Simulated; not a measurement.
**ZrSe2 (P-3m1): how G0W0 depends on its starting point**

How much of the starting functional survives in the G0W0 gap of ZrSe2 (P-3m1)?

Main program and level: unnamed code; G0W0 on several functionals, plane waves, PAW.

In doubt: masses and optical values from hybrid runs of this build are listed as unsure (steps 3, 4), which bears on the screening that GW takes from such a start.

## (1) The starting structure

The structure is trigonal, space group P-3m1 (No. 164). Conventional cell: a = 3.766 Å, b = 3.766 Å, c = 6.150 Å, α = 90.00°, β = 90.00°, γ = 120.00°. Zr has 6 Se at 2.69 Å nearest. Nearest to Se lie 3 Zr at 2.69 Å. Farther neighbours and most contacts between anions are not listed.

Geometry: measured lattice cell, ions relaxed with PBE; the structure entry is the Materials Project's. The runs that relaxed it are not among those shown.

## (2) G0W0 on PBE

Now the one-shot GW correction: screening in the RPA, then the self-energy of the levels asked for. This step takes PAW set soft_1 files.

This step: G0W0 on PBE, plane waves, PAW; PAW set soft_1.

input.yaml reads:

```yaml
crystal:
  lattice:
    - [3.766, 0.0, 0.0]
    - [-1.883, 3.261452, 0.0]
    - [0.0, 0.0, 6.15]
  atoms:
    - { symbol: Zr, position: [0.0, 0.0, 0.0] }
    - { symbol: Se, position: [0.6666666667, 0.3333333333, 0.7419461872] }
    - { symbol: Se, position: [0.3333333333, 0.6666666667, 0.2580538128] }
kpoints:
  mp_grid: { grid: [6, 6, 4] }
hamiltonian:
  xc: pbe
  pseudopotentials: { kind: paw, paw: { folder: soft_1 } }
scf:
  occupations: { method: fixed }
gw:
  n_empty_bands: 225
  ecut_chi: 120
  qp_bands: [v2, c2]
  qp_kpoints: band_edges
  screening: { model: contour_deformation }
```

Started as:

```bash
dft run input.yaml --threads 3 --pin off --max-ram 92160MiB --backend cuda --events-out ev --progress --plain --runs-dir out --devices 1 --max-vram 13GiB
```

Numbers of over 12 decimals in the logs are rounded to 6 here.

Output:

```text
GPUs: using 1 of 1 available (devices: 1).
Engine: dft, x86_64-unknown-linux-gnu
Pseudopotentials: kind: paw
Pseudopotential: Zr, paw, valence charge 12, recommended cutoff 420 eV (normal), soft_1/Zr.paw
Pseudopotential: Se, paw, valence charge 16, recommended cutoff 420 eV (normal), soft_1/Se.paw
Functional definition: PBE
  parameter kappa = 0.804
  parameter beta = 0.066725
  exchange = pbe_x(kappa = kappa, mu = beta*pi^2/3)
  correlation = pbe_c(beta = beta)
device memory: the entry about to start is reckoned to put 0.8 GiB on a device that reports 50.1 GiB free (of which the cap on the GPU budget leaves the run 13.0 GiB)
GPU FFT provider: cuFFT
GPU libraries: cuBLAS 13.8.2, cuFFT 12.4.0, cuSOLVER 12.3.4
Crystal: 3 atoms, lattice volume = 75.538 Å³
Basis set: ecut = 420 eV, 1473 PW (Γ)
Bands: 27, of which v1, the nominal top of the filled ones, is band 22 counted from 1 (21 counted from 0)
Symmetry: 12 space group operations
Space group: P-3m1 (ITA 164), of the structure as read, at distance tolerance 4.2e-5 Å
k-points: 24 of 144
Non-local potential: Zr, projectors of the file, l = 0: 3, l = 1: 2, l = 2: 2, l = 3: 1
Non-local potential: Se, projectors of the file, l = 0: 2, l = 1: 2, l = 2: 3, l = 3: 1
PAW form: soft (Blöchl's): semilocal exchange-correlation on the pseudo side does not see the compensation charge
PAW one-centre angular grid: Zr, 590 points (default); XC on 64 Gauss nodes
PAW one-centre angular grid: Se, 590 points (default); XC on 64 Gauss nodes
Initial density: superposition of atomic densities (chi_scale 0.1, normalization cell, long waves kept (reshape's long-wave potential 0.07 eV rms))
Initial wavefunctions: pseudopotential atomic-orbital guess
GPU buffer pool allocated for 32805 grid points (all kernels)
GPU transforms: local potential and band sums: pruned to the plane-wave sphere, on 25×25×45
Functional: x = pbe(κ = 0.804, μ = 0.219515), c = pbe(β = 0.066725)
SCF iter   1: F=—  HF=-15129.163883 eV  |F-HF|=—  |Δ(HF+E_count)|=         —  Δρ=8.51e-2  dr2=2.20e1  ethr=3.10e-3  ⟨swp⟩=4.5  Hψ=2233  notcnv=0  defer=55
preconditioner: auto → Resta (q_TF=auto, 2.493 Å⁻¹)  ε∞=7.1  [insulator: Δε(μ)=0.000 eV  Ē_g=6.896 eV  n_scr=22 (ndim 8)  ℏωp=17.1 eV  f_vac=0.019  ε∞_Penn≈7.1]
SCF iter   2: F=—  HF=-15126.386191 eV  |F-HF|=—  |Δ(HF+E_count)|=    2.78e0  Δρ=3.13e-2  dr2=9.68e-1  ethr=3.10e-3  ⟨swp⟩=3.1  Hψ=1525  notcnv=0  defer=63
SCF iter   3: F=—  HF=-15126.141412 eV  |F-HF|=—  |Δ(HF+E_count)|=   2.45e-1  Δρ=1.77e-2  dr2=3.44e-1  ethr=2.20e-3  ⟨swp⟩=2.5  Hψ=1147  notcnv=0  defer=66
SCF iter   4: F=—  HF=-15126.066436 eV  |F-HF|=—  |Δ(HF+E_count)|=   7.50e-2  Δρ=3.74e-3  dr2=3.11e-2  ethr=7.83e-4  ⟨swp⟩=2.0  Hψ=868  notcnv=0  defer=61
SCF iter   5: F=—  HF=-15126.059504 eV  |F-HF|=—  |Δ(HF+E_count)|=   6.93e-3  Δρ=2.24e-3  dr2=8.60e-3  ethr=7.07e-5  ⟨swp⟩=2.0  Hψ=1179  notcnv=0  defer=69
SCF iter   6: F=—  HF=-15126.060372 eV  |F-HF|=—  |Δ(HF+E_count)|=   8.68e-4  Δρ=7.39e-4  dr2=6.43e-4  ethr=1.95e-5  ⟨swp⟩=2.1  Hψ=822  notcnv=0  defer=70
SCF iter   7: F=—  HF=-15126.060692 eV  |F-HF|=—  |Δ(HF+E_count)|=   3.20e-4  Δρ=1.50e-4  dr2=3.85e-5  ethr=1.46e-6  ⟨swp⟩=2.0  Hψ=867  notcnv=0  defer=68
SCF iter   8: F=—  HF=-15126.060729 eV  |F-HF|=—  |Δ(HF+E_count)|=   3.74e-5  Δρ=5.87e-5  dr2=4.02e-6  ethr=8.75e-8  ⟨swp⟩=2.0  Hψ=831  notcnv=0  defer=26
SCF iter   9: F=—  HF=-15126.060734 eV  |F-HF|=—  |Δ(HF+E_count)|=   4.95e-6  Δρ=1.73e-5  dr2=2.48e-7  ethr=9.14e-9  ⟨swp⟩=2.0  Hψ=815  notcnv=0  defer=30
SCF iter  10: F=-15126.060735 eV  HF=-15126.060735 eV  |F-HF|=8.86e-9  |Δ(HF+E_count)|=   2.20e-7  Δρ=6.16e-6  dr2=5.11e-8  ethr=2.27e-10  ⟨swp⟩=9.4  Hψ=2122  notcnv=0
SCF 1 converged in 10 iterations: F = -15126.060735 eV  dr2 = 5.11e-8
  greatest PAW one-centre occupation: 1.000 electrons in one spin orbital (limit 2), on the Se atom at site 2 (counted from 0), in its partial waves of l = 2
device memory: the entry about to start is reckoned to put 0.9 GiB (of the 1.0 GiB reckoned in all, the device holds 0.1 GiB already) on a device that reports 50.0 GiB free (of which the cap on the GPU budget leaves the run 12.9 GiB)
NSCF: frozen V_eff on 24 k-points, pencils in batches of 32, up to order 108
the band table was solved once the SCF had ended and its energy, with any forces and stress, was formed, with the checks that follow a solve (2828 applications of the Hamiltonian). They found nothing against the state; the energy, forces and stress were not computed again (output.eigenvalues in the input reference)
device memory: the entry about to start is reckoned to put 4.0 GiB on a device that reports 49.4 GiB free (of which the cap on the GPU budget leaves the run 13.0 GiB)
NSCF: frozen V_eff on 24 k-points
G₀W₀ screening: q 1/24
[... further progress lines ...]
SCF converged after 10 iterations
Free energy (F): -15126.060735 eV
Harris-Foulkes:  -15126.060735 eV  (|F-HF|=8.86e-9)
Internal energy: -15126.060735 eV  (E = F + TS)
E sigma→0 (E₀):  -15126.060735 eV
Fermi energy:    8.837168 eV
--- Per-component energies (eV) ---
  E_band       = -895.052008
  E_kinetic    = 537.580086
  E_local      = -6182.488055  (includes V_loc(G=0)·N_el)
  E_nonlocal   = -636.144563
  E_hartree    = 3110.334813
  E_xc         = -326.082681
  E_vxc        = -365.027908  (∫ρ·V_xc dr)
  E_paw        = -7223.317812  (= ΣΔE_a)
  E_vpaw       = -469.640781  (= ΣTr[D̂ρ^β])
  E_aug_tail   = -0.000795  (compensation charges beyond the density's cutoff)
  E_ewald      = -4405.941730
  E_smearing   = -0.000000  (= −TS)
  E_closure    = 0.000000  (closes the sum)
  Σ components = -15126.060735   (vs F -15126.060735, Δ=0.00e0)
--- Band table (eV; the first three rows and the last of 24) ---
  k-point 0: bands = [... 18 lower, 6.1827, 8.8047, 8.8047, 8.8372, 9.8656, 9.8656, 10.2250, 12.9710, ... 1 higher]
  k-point 1: bands = [... 18 lower, 6.2120, 7.7274, 8.6989, 8.6989, 9.8502, 9.8502, 10.5619, 13.1924, ... 1 higher]
  k-point 2: bands = [... 18 lower, 6.2429, 6.5615, 8.5971, 8.5971, 9.8341, 9.8341, 10.6772, 13.4271, ... 1 higher]
  k-point 23: bands = [... 18 lower, 5.4612, 6.3041, 6.7447, 6.7447, 10.6513, 10.9213, 10.9213, 13.7282, ... 1 higher]
--- G₀W₀: contour deformation, 8 samples at zero and on the imaginary axis and 1 off it, 144 q-points, 225 empty bands' worth ---
  eigenvalues of the whole cell's RPA ε∞ on this k-mesh (on a slab, of 1 + 4πα/V) = 8.1772, 23.3095, 23.3095; static W/v taken at q = 0 is 0.049852
  bands read: the sum over 247 bands ends inside a degenerate multiplet in 2 slots, whose members it reads at an even weight; the widest, k=1: bands 247 to 248 (counted from 1) at 1/2 each
  gw.qp_kpoints: band_edges: 16 of 24 stored k-points solved, in 1 pass; an edge of the gap read off the rows below is read off those points alone
    valence top: of the k-points left out ik 14 came nearest to being solved in a further pass, in band 22 (counted from 1, as in the quasiparticle table): it holds the edge there only if its correction is more favourable than any solved in that band by at least 0.756 eV; those differ by 0.152 eV
    conduction bottom: of the k-points left out ik 5 came nearest to being solved in a further pass, in band 23 (counted from 1, as in the quasiparticle table): it holds the edge there only if its correction is more favourable than any solved in that band by at least 0.747 eV; those differ by 0.148 eV
    ik  band        ε_KS         Σx   Σc(E_QP)       V_xc       Z   E_QP_lin       E_QP  E_QP is
     0    21      8.8047   -17.5091     1.2902   -15.7767  0.7412     8.3572     8.3625  root
     0    22      8.8372   -17.4263     1.3488   -15.6339  0.7386     8.3882     8.3935  root
     0    23      9.8656   -10.5772    -5.0219   -15.9743  0.7166    10.2461    10.2408  root
     0    24      9.8656   -10.5772    -5.0219   -15.9743  0.7166    10.2461    10.2408  root
     1    21      8.6989   -17.4485     1.3392   -15.6628  0.7398     8.2464     8.2523  root
     1    22      8.6989   -17.4485     1.3392   -15.6628  0.7398     8.2464     8.2523  root
     1    23      9.8502   -10.5432    -5.0118   -15.9272  0.7172    10.2275    10.2223  root
     1    24      9.8502   -10.5432    -5.0118   -15.9272  0.7172    10.2275    10.2223  root
     2    21      8.5971   -17.4027     1.3934   -15.5568  0.7379     8.1383     8.1446  root
     2    22      8.5971   -17.4027     1.3934   -15.5568  0.7379     8.1383     8.1446  root
     2    23      9.8341   -10.5077    -5.0015   -15.8786  0.7178    10.2086    10.2034  root
     2    24      9.8341   -10.5077    -5.0015   -15.8786  0.7178    10.2086    10.2034  root
     3    21      8.0793   -16.8456     1.1694   -15.2924  0.7306     7.6909     7.6956  root
     3    22      8.5889   -17.4092     1.4559   -15.5180  0.7340     8.1480     8.1536  root
     3    23      9.7930   -10.3455    -4.7654   -15.4201  0.7199    10.1053    10.1021  root
     3    24     10.5836   -11.0175    -5.0811   -16.4069  0.7010    10.8956    10.8918  root
     4    21      8.1517   -16.8091     1.0829   -15.3514  0.7319     7.7728     7.7769  root
     4    22      8.2334   -17.0356     1.4519   -15.1521  0.7296     7.7957     7.8018  root
     4    23      9.7820   -10.3839    -4.7534   -15.4448  0.7202    10.0926    10.0895  root
     4    24     10.6117   -11.1508    -5.0125   -16.4602  0.7012    10.9124    10.9087  root
     6    21      7.9158   -16.7969     1.3082   -15.0846  0.7270     7.5062     7.5118  root
     6    22      7.9767   -16.8197     1.5371   -14.8523  0.7237     7.5392     7.5464  root
     6    23      9.8061   -10.3804    -4.7340   -15.4200  0.7216    10.1148    10.1117  root
     6    24     10.5800   -10.9960    -5.1394   -16.4533  0.7001    10.9019    10.8979  root
[...]
20    21      6.5635   -17.5311     2.2927   -14.8244  0.6926     6.1419     6.1495  root
    20    22      7.0886   -17.1666     2.1588   -14.5273  0.7063     6.5977     6.6081  root
    20    23     10.1313   -10.7763    -4.6251   -15.6459  0.7121    10.3781    10.3758  root
    20    24     10.9568   -10.3682    -5.5476   -16.2639  0.6947    11.3101    11.3049  root
    23    21      6.7447   -17.8330     2.1512   -15.3171  0.6965     6.3753     6.3800  root
    23    22      6.7447   -17.8330     2.1512   -15.3171  0.6965     6.3753     6.3800  root
    23    23     10.6513   -10.1284    -5.7108   -16.2092  0.6977    11.0277    11.0213  root
    23    24     10.9213   -10.1288    -5.4767   -15.9232  0.6942    11.2434    11.2390  root
```

Wall time 36 s (1 × NVIDIA H100 80GB HBM3 (shared by 6 runs) with 3 threads of AMD EPYC 7R13 (Zen 3), shared host); peak memory 1.4 GiB; 59 s of CPU time.

The column dr2 measures how far the density is from self-consistency, as an energy; F and HF (Harris–Foulkes) agree once it is small.

Numbers from this step:

```
bands summed                                 : 247
RPA ε∞ on this mesh (eigenvalues)            : 8.177, 23.31, 23.31
plane waves in the screening matrix          : 233
q-points in the mesh                         : 144
G0W0 gap on the mesh                         : 0.8888 eV
k of the valence top                         : 0, 0, 0
k of the conduction bottom                   : 0, -0.5, -0.5
starting gap on the mesh                     : 0.1989 eV
Z at the valence top                         : 0.7386
Z at the conduction bottom                   : 0.7337
least direct G0W0 gap on the computed points : 1.847 eV
```

The gap on the mesh goes from 0.20 eV to 0.89 eV, a correction of +0.69 eV. Between the two edge states, bare exchange in place of the xc potential would open the gap by 6.30 eV, and correlation takes back 5.61 eV.

## (3) G0W0 on HSE06

The same correction from a different start measures what one shot leaves open.

This step: G0W0 on HSE06, plane waves, PAW; PAW set soft_1.

Changes to input.yaml since step 2:

```diff
@@ -12,3 +12,3 @@
 hamiltonian:
-  xc: pbe
+  xc: hse06
   pseudopotentials: { kind: paw, paw: { folder: soft_1 } }
```

Output:

```text
GPUs: using 1 of 1 available (devices: 1).
[...]
davidson cushion auto → on  (no smearing: the cushion is to keep the highest requested band from converging to the state above it; pin scf.eigensolver.cushion to override)
[...]
GPU FFT provider: cuFFT
GPU libraries: cuBLAS 13.8.2, cuFFT 12.4.0, cuSOLVER 12.3.4
Crystal: 3 atoms, lattice volume = 75.538 Å³
Basis set: ecut = 420 eV, 1473 PW (Γ)
Bands: 27, of which v1, the nominal top of the filled ones, is band 22 counted from 1 (21 counted from 0)
Symmetry: 12 space group operations
[...]
k-points: 24 of 144
[...]
GPU buffer pool allocated for 32805 grid points (all kernels)
[...]
SCF iter   1: F=—  HF=-15128.975259 eV  |F-HF|=—  |Δ(HF+E_count)|=         —  Δρ=8.40e-2  dr2=2.14e1  ethr=1.00e-1  ⟨swp⟩=3.8  Hψ=1732  notcnv=0
[...]
SCF iter  10: F=-15126.062746 eV  HF=-15126.062746 eV  |F-HF|=4.16e-7  |Δ(HF+E_count)|=   1.22e-5  Δρ=2.87e-5  dr2=5.28e-7  ethr=2.32e-7  ⟨swp⟩=3.7  Hψ=1772  notcnv=0
SCF 1 stopped early in 10 iterations: F = -15126.062746 eV  dr2 = 5.28e-7
[...]
GPU FFT provider: cuFFT
GPU libraries: cuBLAS 13.8.2, cuFFT 12.4.0, cuSOLVER 12.3.4
[...]
GPU buffer pool allocated for 32805 grid points (all kernels)
[...]
Free energy (F): -15131.676003 eV
Frozen-core exchange: fock
[...]
Internal energy: -15131.676003 eV  (E = F + TS)
E sigma→0 (E₀):  -15131.676003 eV
Fermi energy:    8.414684 eV
[...]
--- Band table (eV; the first three rows and the last of 24) ---
  k-point 0: bands = [... 18 lower, 5.4455, 8.3763, 8.3763, 8.4147, 10.1919, 10.1919]
  k-point 1: bands = [... 18 lower, 5.4782, 7.2462, 8.2640, 8.2640, 10.1750, 10.1750]
  k-point 2: bands = [... 18 lower, 5.5126, 5.9439, 8.1550, 8.1550, 10.1573, 10.1573]
  k-point 23: bands = [... 18 lower, 4.6405, 5.5718, 6.0906, 6.0906, 11.0954, 11.3735]
  guard bands above this table: 3 of the run's 27 bands. The solve was not asked for them (output.publish_guard_bands: true or output.eigenvalues: true publishes all)
[...]
0    21      8.3763   -17.5794     1.2297   -16.1798  0.7767     8.2059     8.2064  root
     0    22      8.4147   -17.4739     1.2712   -16.0371  0.7741     8.2487     8.2491  root
     0    23     10.1919   -10.1355    -4.8312   -15.0547  0.7558    10.2799    10.2797  root
     0    24     10.1919   -10.1355    -4.8312   -15.0547  0.7558    10.2799    10.2797  root
     1    21      8.2640   -17.5201     1.2680   -16.0814  0.7756     8.0928     8.0932  root
     1    22      8.2640   -17.5201     1.2680   -16.0814  0.7756     8.0928     8.0932  root
     1    23     10.1750   -10.1002    -4.8221   -15.0086  0.7562    10.2615    10.2613  root
     1    24     10.1750   -10.1002    -4.8221   -15.0086  0.7562    10.2615    10.2613  root
[...]
23    21      6.0906   -17.8366     1.9526   -15.8498  0.7372     6.0563     6.0564  root
    23    22      6.0906   -17.8366     1.9526   -15.8498  0.7372     6.0563     6.0564  root
    23    23     11.0954    -9.7174    -5.3979   -15.1287  0.7399    11.1087    11.1087  root
    23    24     11.3735    -9.7183    -5.1770   -14.8935  0.7383    11.3718    11.3718  root
```

Wall time 97 s (1 × NVIDIA H100 80GB HBM3 (shared by 6 runs) with 3 threads); peak memory 1.9 GiB.

This step gave:

```yaml
bands_summed: 247
rpa_eps_infinity_on_this_mesh_eigenvalues: 5.753, 12.28, 12.28
plane_waves_in_the_screening_matrix: 233
q_points_in_the_mesh: 144
g0w0_gap_on_the_mesh: 1.074 eV
k_of_the_valence_top: 0, 0, 0
k_of_the_conduction_bottom: 0, -0.5, -0.5
starting_gap_on_the_mesh: 0.8447 eV
z_at_the_valence_top: 0.7741
z_at_the_conduction_bottom: 0.7704
least_direct_g0w0_gap_on_the_computed_points: 2.031 eV
```

Against the run with 6×6×4 mesh, 225 empty bands, screening to 120 eV, PAW set soft_1 files on PBE, the gap moves by +0.19 eV, while the start moved by +0.65 eV.

## (4) G0W0 on PBE0

This step: G0W0 on PBE0, plane waves, PAW; PAW set soft_1.

Changes to input.yaml since step 3:

```diff
@@ -12,3 +12,3 @@
 hamiltonian:
-  xc: hse06
+  xc: pbe0
   pseudopotentials: { kind: paw, paw: { folder: soft_1 } }
```

Output:

```text
GPUs: using 1 of 1 available (devices: 1).
[...]
GPU FFT provider: cuFFT
GPU libraries: cuBLAS 13.8.2, cuFFT 12.4.0, cuSOLVER 12.3.4
Crystal: 3 atoms, lattice volume = 75.538 Å³
Basis set: ecut = 420 eV, 1473 PW (Γ)
Bands: 27, of which v1, the nominal top of the filled ones, is band 22 counted from 1 (21 counted from 0)
Symmetry: 12 space group operations
[...]
k-points: 24 of 144
[...]
1    23     10.5075   -10.0745    -4.6966   -14.6394  0.7765    10.3759    10.3756  root
     1    24     10.5075   -10.0745    -4.6966   -14.6394  0.7765    10.3759    10.3756  root
[...]
23    21      5.7146   -17.8412     1.8245   -16.2186  0.7615     5.9159     5.9166  root
    23    22      5.7146   -17.8412     1.8245   -16.2186  0.7615     5.9159     5.9166  root
    23    23     11.4577    -9.6969    -5.2406   -14.7267  0.7627    11.2477    11.2468  root
    23    24     11.7409    -9.6913    -5.0197   -14.4821  0.7624    11.5131    11.5121  root
[key lines of the parts left out:]
Free energy (F): -15131.257078 eV
Fermi energy:    8.097532 eV
```

Run time: 56 s. Hardware: 1 × NVIDIA H100 80GB HBM3 (shared by 6 runs) with 3 threads; peak memory 1.9 GiB.

This step gave:

```yaml
bands_summed: 247
rpa_eps_infinity_on_this_mesh_eigenvalues: 5.121, 9.752, 9.752
plane_waves_in_the_screening_matrix: 233
g0w0_gap_on_the_mesh: 1.257 eV
k_of_the_valence_top: 0, 0, 0
k_of_the_conduction_bottom: 0, -0.5, -0.5
starting_gap_on_the_mesh: 1.484 eV
least_direct_g0w0_gap_on_the_computed_points: 2.234 eV
```

Against the run with 6×6×4 mesh, 225 empty bands, screening to 120 eV, PAW set soft_1 files on HSE06, the gap moves by +0.18 eV, while the start moved by +0.64 eV.

## (5) The starts together

All on the 6×6×4 mesh with 225 empty bands and screening to 120 eV. Times are wall times on 1 × NVIDIA H100 80GB HBM3 (shared by 6 runs) with 3 threads of AMD EPYC 7R13 (Zen 3), shared host, good to a factor of about two.

| start | starting gap (eV) | shift (eV) | G0W0 gap (eV) | RPA ε∞ (harmonic mean) | Z (valence, conduction) | time |
| --- | --- | --- | --- | --- | --- | --- |
| PBE | 0.20 | +0.69 | 0.89 | 14.42 | 0.74, 0.73 | 36 s |
| HSE06 | 0.84 | +0.23 | 1.07 | 8.91 | 0.77, 0.77 | 97 s |
| PBE0 | 1.48 | −0.23 | 1.26 | 7.49 | 0.79, 0.79 | 56 s |

How the two edges are built up, in eV (the quasiparticle level is the starting level plus Σx plus Σc less Vxc):

| run | edge | start | Σx | Σc | Vxc | Z | QP |
| --- | --- | --- | --- | --- | --- | --- | --- |
| PBE | valence top | 8.84 | -17.43 | 1.35 | -15.63 | 0.74 | 8.39 |
| PBE | conduction bottom | 9.04 | -9.92 | -4.26 | -14.43 | 0.73 | 9.28 |
| HSE06 | valence top | 8.41 | -17.47 | 1.27 | -16.04 | 0.77 | 8.25 |
| HSE06 | conduction bottom | 9.26 | -9.44 | -4.17 | -13.68 | 0.77 | 9.32 |
| PBE0 | valence top | 8.10 | -17.49 | 1.19 | -16.36 | 0.79 | 8.16 |
| PBE0 | conduction bottom | 9.58 | -9.40 | -4.08 | -13.32 | 0.79 | 9.42 |

For a hybrid start, Vxc holds its share of exact exchange.

## (6) What came out

* G0W0@PBE: 0.89 eV (start 0.20 eV)
* G0W0@HSE06: 1.07 eV (start 0.84 eV)
* G0W0@PBE0: 1.26 eV (start 1.48 eV)
* known limits: not at the basis limit; no spin-orbit coupling; coarse k mesh

In words: The starting gaps span 1.29 eV and the G0W0 gaps 0.37 eV. Between PBE and PBE0, 0.37 eV of the 1.29 eV survives, 29 %. On PBE0 the correction is negative: that start lies above its own G0W0 value. The smallest correction, −0.23 eV, is on PBE0, the start nearest to reproducing itself, though another is as near within the errors. Bands and cutoff are finite, so the gap is not at the basis limit. The miss can reach some tenths of an eV and take either sign; the mesh is an error of its own. The 6×6×4 mesh is coarse for this cell (its supercell is 23 Å along the shortest edge). The RPA ε∞ on it, from the PBE start, is 8.18 and 23.31; such meshes misread the long-range screening, most where the gap is narrow. The program warns that the mesh is coarse for exact exchange, which bears on the hybrid start's gap. The many-body steps are scalar-relativistic: spin-orbit coupling is not in them.

[Paths, hosts, dates, memory and timing lines, banners, echoed tables and standing remarks are left out of the program output.]

[Logs are printed without paths, hosts, clocks, repeated set-up lines and the standing remarks that a program may print on its own settings, such as how far it seeks lower states.]

[Runs of the session that timed out or met a known fault of the program may be left out.]

[Cells called generated may have been cut or substituted from an entry of the Crystallography Open Database or the Materials Project.]

[Hosts, paths, dates, database ids (printed as entryN), source tags and the programs' standing remarks are cut or masked in the printed files.]
